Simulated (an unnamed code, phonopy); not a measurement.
```json
{"subject": "How KBr (Fm-3m) expands on warming", "lattice_ang": [[0.0, 3.4625, 3.4625], [3.4625, 0.0, 3.4625], [3.4625, 3.4625, 0.0]], "atoms": [["K", 0.0, 0.0, 0.0], ["Br", 0.5, 0.5, 0.5]], "method": "DFT RPBE, scalar-relativistic, plane waves, PAW", "program": "unnamed code and phonopy 4.10.0", "settings_of_one_run": "cutoff 487.2 eV, 6×6×6 k-mesh, fixed occupations, highest temperature 500 K, 2×2×2 q-mesh", "cost": "6 runs, 2.1 min in all on 4 threads of Arm Neoverse V2, shared host (the runs of this entry)", "notes": "The program’s warnings: thermal expansion settings. Between 298.15 and 500 K the bulk modulus falls by 59 % and the Grüneisen parameter grows; in this range the quasi-harmonic approximation, which lacks anharmonicity at fixed volume, tends to overshoot.", "results": {"settings_of_these_figures": "RPBE, 487.2 eV, k 6×6×6, q 2×2×2", "volume_expansion_coefficient_at_298_k": "232.9 1e-6/K", "c_p_at_298_k": "27.90 J/mol-atom/K", "entropy_at_298_k": "54.92 J/mol-atom/K", "isothermal_bulk_modulus_at_298_k": "7.457 GPa", "grueneisen_parameter_at_298_k": "1.860", "volume_at_298_k": "43.92 Å³/atom", "principal_linear_expansion_coefficients_at_298_k": "77.64, 77.64, 77.64 1e-6/K"}}
```

[Logs are printed without paths, hosts, clocks, repeated set-up lines and the standing remarks that a program may print on its own settings, such as how far it seeks lower states.]

[Hosts, paths, dates, database ids (printed as entryN), source tags and the programs' standing remarks are cut or masked in the printed files.]

[A step with changed settings may run another functional than the one named; its input shows which.]
